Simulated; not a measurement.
# Si_O in Al2O3 (R-3c), charge +1, part 2 of 2

One charge state (+1) of a substitutional impurity in Al2O3 (R-3c), run in a cell of 80 host atoms with 1 O taken out and 1 Si put in.

Plane-wave PAW DFT, PBEsol; relaxation and single points of a defect supercell at fixed charge in a uniform background.

So far. Step 2 (Geometry, PBEsol): Among the atoms that came to bonding distance: O57–Si49 1.84 Å (from 2.73).

### 3. Levels and charges at this geometry

Level of this step: plane-wave PAW DFT, PBEsol; single point of a charged defect supercell on the structure relaxed with PBEsol; PAW set soft_1.

Defect states can disperse in a cell of this size, so the energy is taken again at a 2×2×2 shifted mesh, on the relaxed structure. This run also reports how far each state near the gap is spread, and the spin density at the nuclei.

The sampling is now a 2×2×2 shifted mesh.

File qp1_M1.point/input.yaml:

```yaml
crystal:
  checkpoint: "../qp1_M1.relax.run"
  host: checkpoint
total_charge: 1
basis:
  ecutwfc: 420
  xc_grid: 2
hamiltonian:
  xc: pbesol
  pseudopotentials: { kind: paw, paw: { folder: soft_1 }, xc_functional: pbe }
kpoints:
  mp_grid: { grid: [2, 2, 2], shift: [0.5, 0.5, 0.5] }
magnetization:
  spin_polarized: true
  initial_magnetization: 1
  spin_locking: { lock_magnetization: hard }
scf:
  occupations: { method: fermi_dirac, width: 0.01 }
  max_iter: 80
output:
  forces: true
  eigenvalues: true
  charged_corrections:
    epsilon: [3.29, 3.29, 3.26]
    static_epsilon: [9.66, 9.66, 11.75]
    defect_position: [0.625, 0.277916, 0.472084]
  eigenstates: { localisation: true }
  populations: true
  efg: {}
checkpoint:
  read: "../qp1_M1.relax.run"
  write: "../qp1_M1.point.run"
  compress: false
  write_wavefunctions: false
  write_every: 100000
```

On the command line:

```
> dft run input.yaml --threads 4 --pin off --max-ram 7536MiB --backend cpu --events-out ev --progress --plain --runs-dir out
```

Numbers of over 12 decimals in the logs are rounded to 6 here.

Output:

```text
[...]
crystal.checkpoint: the structure is that of <dir>, a `relax` run, at its step 13: its result, under pbesol at a charge of 1 e; 80 atoms read, 0 with a starting moment; crystal.structure_sha256 for this input is
[...]
Crystal: 80 atoms, lattice volume = 684.717 Å³
Basis set: ecut = 420 eV, 13355 PW (Γ), exchange–correlation on 144×144×144 points (8 copies of the dense FFT grid, shifted against one another)
Bands: 271, of which v1, the nominal top of the filled ones, is band 191 counted from 1 (190 counted from 0)
Symmetry: 1 space group operations
[...]
k-points: 4 of 8 (time reversal used)
[...]
Starting moments: Σ|m| = 1 μB on 80 of 80 sites; this step starts from the density that it was given
[...]
iter 1 solved again at ethr=3.75e-7 eV; its pass at ethr=3.10e-3 eV (dr2=1.43e-3 eV) is discarded
[...]
SCF iter   7: F=-43891.941286 eV  HF=-43891.941286 eV  |F-HF|=3.62e-9  |Δ(HF+E_count)|=   1.16e-8  Δρ=6.31e-7 (↑6.31e-7 ↓6.13e-7)  dr2=8.13e-9  dr2_m=7.84e-11  M=1.000 μB ∫|m|=1.070 μB  ethr=1.12e-11  ⟨swp⟩=3.1  Hψ=4847  notcnv=0
SCF 1 converged in 7 iterations: F = -43891.941286 eV  dr2 = 8.13e-9
[...]
SCF converged after 7 iterations
Stability checked in part: among states of this total moment the steps that led to this state did not find it unstable. No probe was made; neither looks for a lower state of another moment (fixed_total_moment; see scf.lower_state_search)
Magnetization: 1.0000 μB (191.0000 up, 190.0000 down)
Absolute magnetization: 1.0745 μB (∫|ρ↑−ρ↓|, with the PAW one-centre terms)
[...]
Per-site moments (μB) at R_I (Å): [(5.52261507209295e-5, 0.748150), (-0.0014347, 0.730045), (1.6604869632804125e-5, 0.762508), [... 77 left out ...]
Free energy (F): -43891.941286 eV
[...]
Internal energy: -43891.941286 eV  (E = F + TS)
E sigma→0 (E₀):  -43891.941286 eV
Fermi energy:    11.632483 (↑ 12.257547, ↓ 11.326935) eV
[...]
--- Forces (eV/Å), atoms counted from 1 ---
  atom   1  Al     0.00016262     0.00224425     0.00435100
  atom   2  Al    -0.00800873     0.00194608    -0.00805275
  [... 13 atoms left out ...]
  atom  16  O     -0.00661917     0.00681001    -0.00689628
  [... 1 atom left out ...]
  atom  18  O      0.00008940     0.01444712     0.00971069
  [... 22 atoms left out ...]
  atom  41  Al     0.01296840     0.00837513    -0.01199650
  [... 3 atoms left out ...]
  atom  45  O      0.00102556    -0.00056517    -0.00349802
  [... 3 atoms left out ...]
  atom  49  Si    -0.02509241     0.01752457    -0.00866213
  [... 3 atoms left out ...]
  atom  53  Al     0.00012313    -0.00889877     0.00117770
  atom  54  Al     0.01802726    -0.01799163     0.00144126
  [... 2 atoms left out ...]
  atom  57  O      0.00345515    -0.00674097     0.02795869
  [... 22 atoms left out ...]
  atom  80  O     -0.01687554    -0.01234255     0.01032196
  max |Σ_I F_I| component: 6.54e-6 eV/Å
--- PAW observables at the nuclei: V_zz in 10²¹ V/m², potentials from the cell's mean, atoms counted from 1 ---
  [... 2 lines on atoms farther from the defect left out ...]
  atom   2  Al V_zz =    -6.055920   η = 0.1531   by run symmetry: allowed
            electrostatic potential = -1233.071813 V   contact ρ = 10084.093702 e/Å³   contact ρ_s (e/Å³): all electrons -0.157684, valence -0.159259
  [... 26 lines on atoms farther from the defect left out ...]
  atom  16  O  V_zz =    -3.088476   η = 0.5144   by run symmetry: allowed
[...]
atom  18  O  V_zz =    -3.739003   η = 0.3862   by run symmetry: allowed
[...]
atom  41  Al V_zz =    -3.453147   η = 0.6005   by run symmetry: allowed
[...]
atom  45  O  V_zz =    -3.942667   η = 0.5690   by run symmetry: allowed
[...]
atom  49  Si V_zz =   -17.922398   η = 0.4849   by run symmetry: allowed
[...]
atom  53  Al V_zz =    +1.219812   η = 0.7501   by run symmetry: allowed
[...]
atom  54  Al V_zz =    -3.197082   η = 0.5594   by run symmetry: allowed
[...]
atom  57  O  V_zz =    +5.618264   η = 0.6197   by run symmetry: allowed
[...]
atom  80  O  V_zz =    +3.393768   η = 0.7924   by run symmetry: allowed
[...]
F Makov-Payne    = n/a  (the rows are of the electrons' constant alone; dft place-levels tells what screens the charge)
[...]
--- Band table (eV; the first three rows and the last of 8) ---
[...]
[... further k-points left out ...]
--- Löwdin populations: 80 sites ---
  site symbol       q [e]    m [muB]
     0     Al      1.7284     0.0003
     1     Al      1.9318    -0.0055
  [... 13 atoms left out ...]
    15      O      6.7678     0.0632
  [... 1 atom left out ...]
    17      O      6.7660     0.0170
  [... 22 atoms left out ...]
    40     Al      1.8824     0.0808
  [... 3 atoms left out ...]
    44      O      6.7622     0.0044
  [... 3 atoms left out ...]
    48     Si      3.8574     0.4644
  [... 3 atoms left out ...]
    52     Al      1.8019     0.0855
    53     Al      1.8032     0.0256
  [... 2 atoms left out ...]
    56      O      6.6795     0.0114
  [... 22 atoms left out ...]
    79      O      6.7725     0.0224
  spilling = 0.008097 (of n_electrons = 381.000000)
```

Run time: 53 s. Hardware: 4 threads of Intel Xeon Gold 6455B (Sapphire Rapids), shared host; peak memory 4 GiB; 3.2 min of CPU time.

The column dr2 measures how far the density is from self-consistency, as an energy; F and HF (Harris–Foulkes) agree once it is small.

Under PBEsol at a 2×2×2 shifted mesh the largest force component on this structure is 0.03 eV/Å.

From eigenstates.tsv, first k-point; energies on the run's zero. The participation number counts the atoms that a state is spread over, of 80; bands count from 0.

| spin | band | energy (eV) | occupation | participation | largest share on | share |
| --- | --- | --- | --- | --- | --- | --- |
| down | 184 | 7.408 | 1.00 | 35.8 | O56 | 0.07 |
| down | 185 | 7.436 | 1.00 | 25.0 | O16 | 0.11 |
| down | 186 | 7.525 | 1.00 | 43.1 | O20 | 0.04 |
| down | 187 | 7.588 | 1.00 | 35.0 | O16 | 0.06 |
| down | 188 | 7.790 | 1.00 | 16.8 | Si49 | 0.19 |
| down | 189 | 10.649 | 1.00 | 6.0 | Si49 | 0.36 |
| down | 190 | 12.066 | 0.00 | 6.1 | Si49 | 0.35 |
| down | 191 | 13.448 | 0.00 | 10.8 | Si49 | 0.26 |
| down | 192 | 14.236 | 0.00 | 63.3 | Si49 | 0.06 |
| down | 193 | 15.572 | 0.00 | 74.2 | Si49 | 0.03 |
| down | 194 | 16.181 | 0.00 | 29.9 | Al12 | 0.12 |
| up | 185 | 7.409 | 1.00 | 27.9 | O16 | 0.10 |
| up | 186 | 7.516 | 1.00 | 43.3 | O29 | 0.04 |
| up | 187 | 7.571 | 1.00 | 37.7 | O80 | 0.05 |
| up | 188 | 7.646 | 1.00 | 24.4 | Si49 | 0.10 |
| up | 189 | 10.471 | 1.00 | 6.1 | Si49 | 0.36 |
| up | 190 | 11.261 | 1.00 | 6.1 | Si49 | 0.35 |
| up | 191 | 13.252 | 0.00 | 9.3 | Si49 | 0.28 |
| up | 192 | 14.193 | 0.00 | 71.1 | Si49 | 0.04 |
| up | 193 | 15.542 | 0.00 | 73.0 | Si49 | 0.03 |
| up | 194 | 16.021 | 0.00 | 20.6 | Si49 | 0.16 |
| up | 195 | 16.165 | 0.00 | 29.5 | Al12 | 0.12 |

Under PBEsol at the first k-point of a 2×2×2 shifted mesh, the highest filled state is spin up, spread over 6 of 80 atoms, and the lowest empty one, 0.80 eV above it, is spin down, spread over 6 of 80 atoms.

Löwdin populations of the atoms near the centre, and their excess over far atoms of the same element, which can also hold differences between inequivalent host sites (the log counts sites from 0):

| atom | distance from the centre (Å) | electrons | excess |
| --- | --- | --- | --- |
| Si49 | 0.72 | 3.857 | - |
| Al53 | 2.00 | 1.802 | 0.070 |
| Al41 | 2.14 | 1.882 | 0.150 |
| Al54 | 2.19 | 1.803 | 0.071 |
| Al2 | 2.22 | 1.932 | 0.200 |
| O57 | 2.37 | 6.679 | -0.090 |
| O16 | 2.59 | 6.768 | -0.002 |
| O45 | 2.62 | 6.762 | -0.008 |

The largest moments in the atoms' spheres: Si49 0.10, O65 0.09, O16 0.06, O50 0.03, Al41 0.02, O80 0.02 μB.

Isotropic hyperfine couplings from the contact spin densities (Fermi contact term with core polarisation, no dipolar part), the largest:

| atom | isotope | distance from the centre (Å) | contact spin density (e/Å³) | A (MHz) |
| --- | --- | --- | --- | --- |
| Al41 | 27Al | 2.14 | 1.36 | 235.7 |
| Al53 | 27Al | 2.00 | 0.821 | 141.9 |
| Si49 | 29Si | 0.72 | 0.569 | -74.9 |
| O65 | 17O | 2.81 | 0.829 | -74.5 |
| Al54 | 27Al | 2.19 | 0.422 | 73.0 |
| O16 | 17O | 2.59 | 0.729 | -65.5 |
| O50 | 17O | 2.90 | 0.333 | -29.9 |
| Al2 | 27Al | 2.22 | -0.158 | -27.2 |
| Al32 | 27Al | 4.21 | 0.116 | 20.1 |
| O80 | 17O | 2.64 | 0.223 | -20.1 |

From the caveats of place-levels on the PBEsol run of this state at a 2×2×2 shifted mesh, each cut to its opening words:

- charge +1 (1 μB): its alignment with the host at atomic sites is doubtful: the mean over the far sites moves by +0.0520 eV from their farther parts to their nearer, more than [...]
- charge +1 (1 μB): its displacements don't fall off away from the defect: farther atoms stand 0.035 Å off the host's places

### 4. What came out

```
charge                                                                 : +1
total moment                                                           : 1.00 μB, locked in the input
energy gained in the first finished relaxation of this state as set up : 9.74 eV, from the randomly displaced start
largest displacement from the ideal sites                              : 0.72 Å
neighbours of Si49                                                     : O 1.84, Al 2.15, Al 2.23, Al 2.23, O 2.27, Al 2.59 Å
correction by place-levels, image charge and alignment (PBEsol)        : 0.31 eV
move of Si49 off its site                                              : 0.72 Å
highest filled state at the first k-point                              : spin up, spread over 6 of 80 atoms
lowest empty state at the first k-point                                : 0.80 eV above it, spin down, spread over 6 of 80 atoms
largest contact hyperfine coupling                                     : 236 MHz (27Al, Al41)
```

What this shows: At charge +1 the cell relaxes by 9.74 eV from its start (a figure that depends in part on that start) in its first finished relaxation; after the last one (PBEsol) atoms stand up to 0.72 Å from the ideal sites; at the first k-point the highest filled state is spread over 6 of 80 atoms and the lowest empty one lies 0.80 eV above it. place-levels (PBEsol) holds charge +1 at 1 μB (lowest) and 3 μB (1.26 eV over the lowest), and puts (+1/0) at 3.78 eV above the valence top, with a gap of 6.04 eV. The energy fell by 9.743 eV from the randomly displaced start; against the sites as typed, Si49 ends farthest off, by 0.72 Å, once the mean shift is taken out. Si49 ends 0.72 Å from where it was put, so the defect's name tells the start alone. Against a neutral run at the same places, place-levels reads the difference in charge as narrow (1.28 Å where it is widest against the cell, wide from 1.36 Å); the carrier so read can be that of either run. Keep in mind: PBEsol makes the gap too small and tends to spread out bound carriers.

[Logs are printed without paths, hosts, clocks, repeated set-up lines and the standing remarks that a program may print on its own settings, such as how far it seeks lower states.]

[Hosts, paths, dates, database ids (printed as entryN), source tags and the programs' standing remarks are cut or masked in the printed files.]

[A defect's name tells the site on which it was built; relaxed atoms can leave that site.]

[For some hosts the program warned that the k-mesh of the response run may be too coarse for force constants and the static dielectric constant; such warnings are not shown here.]
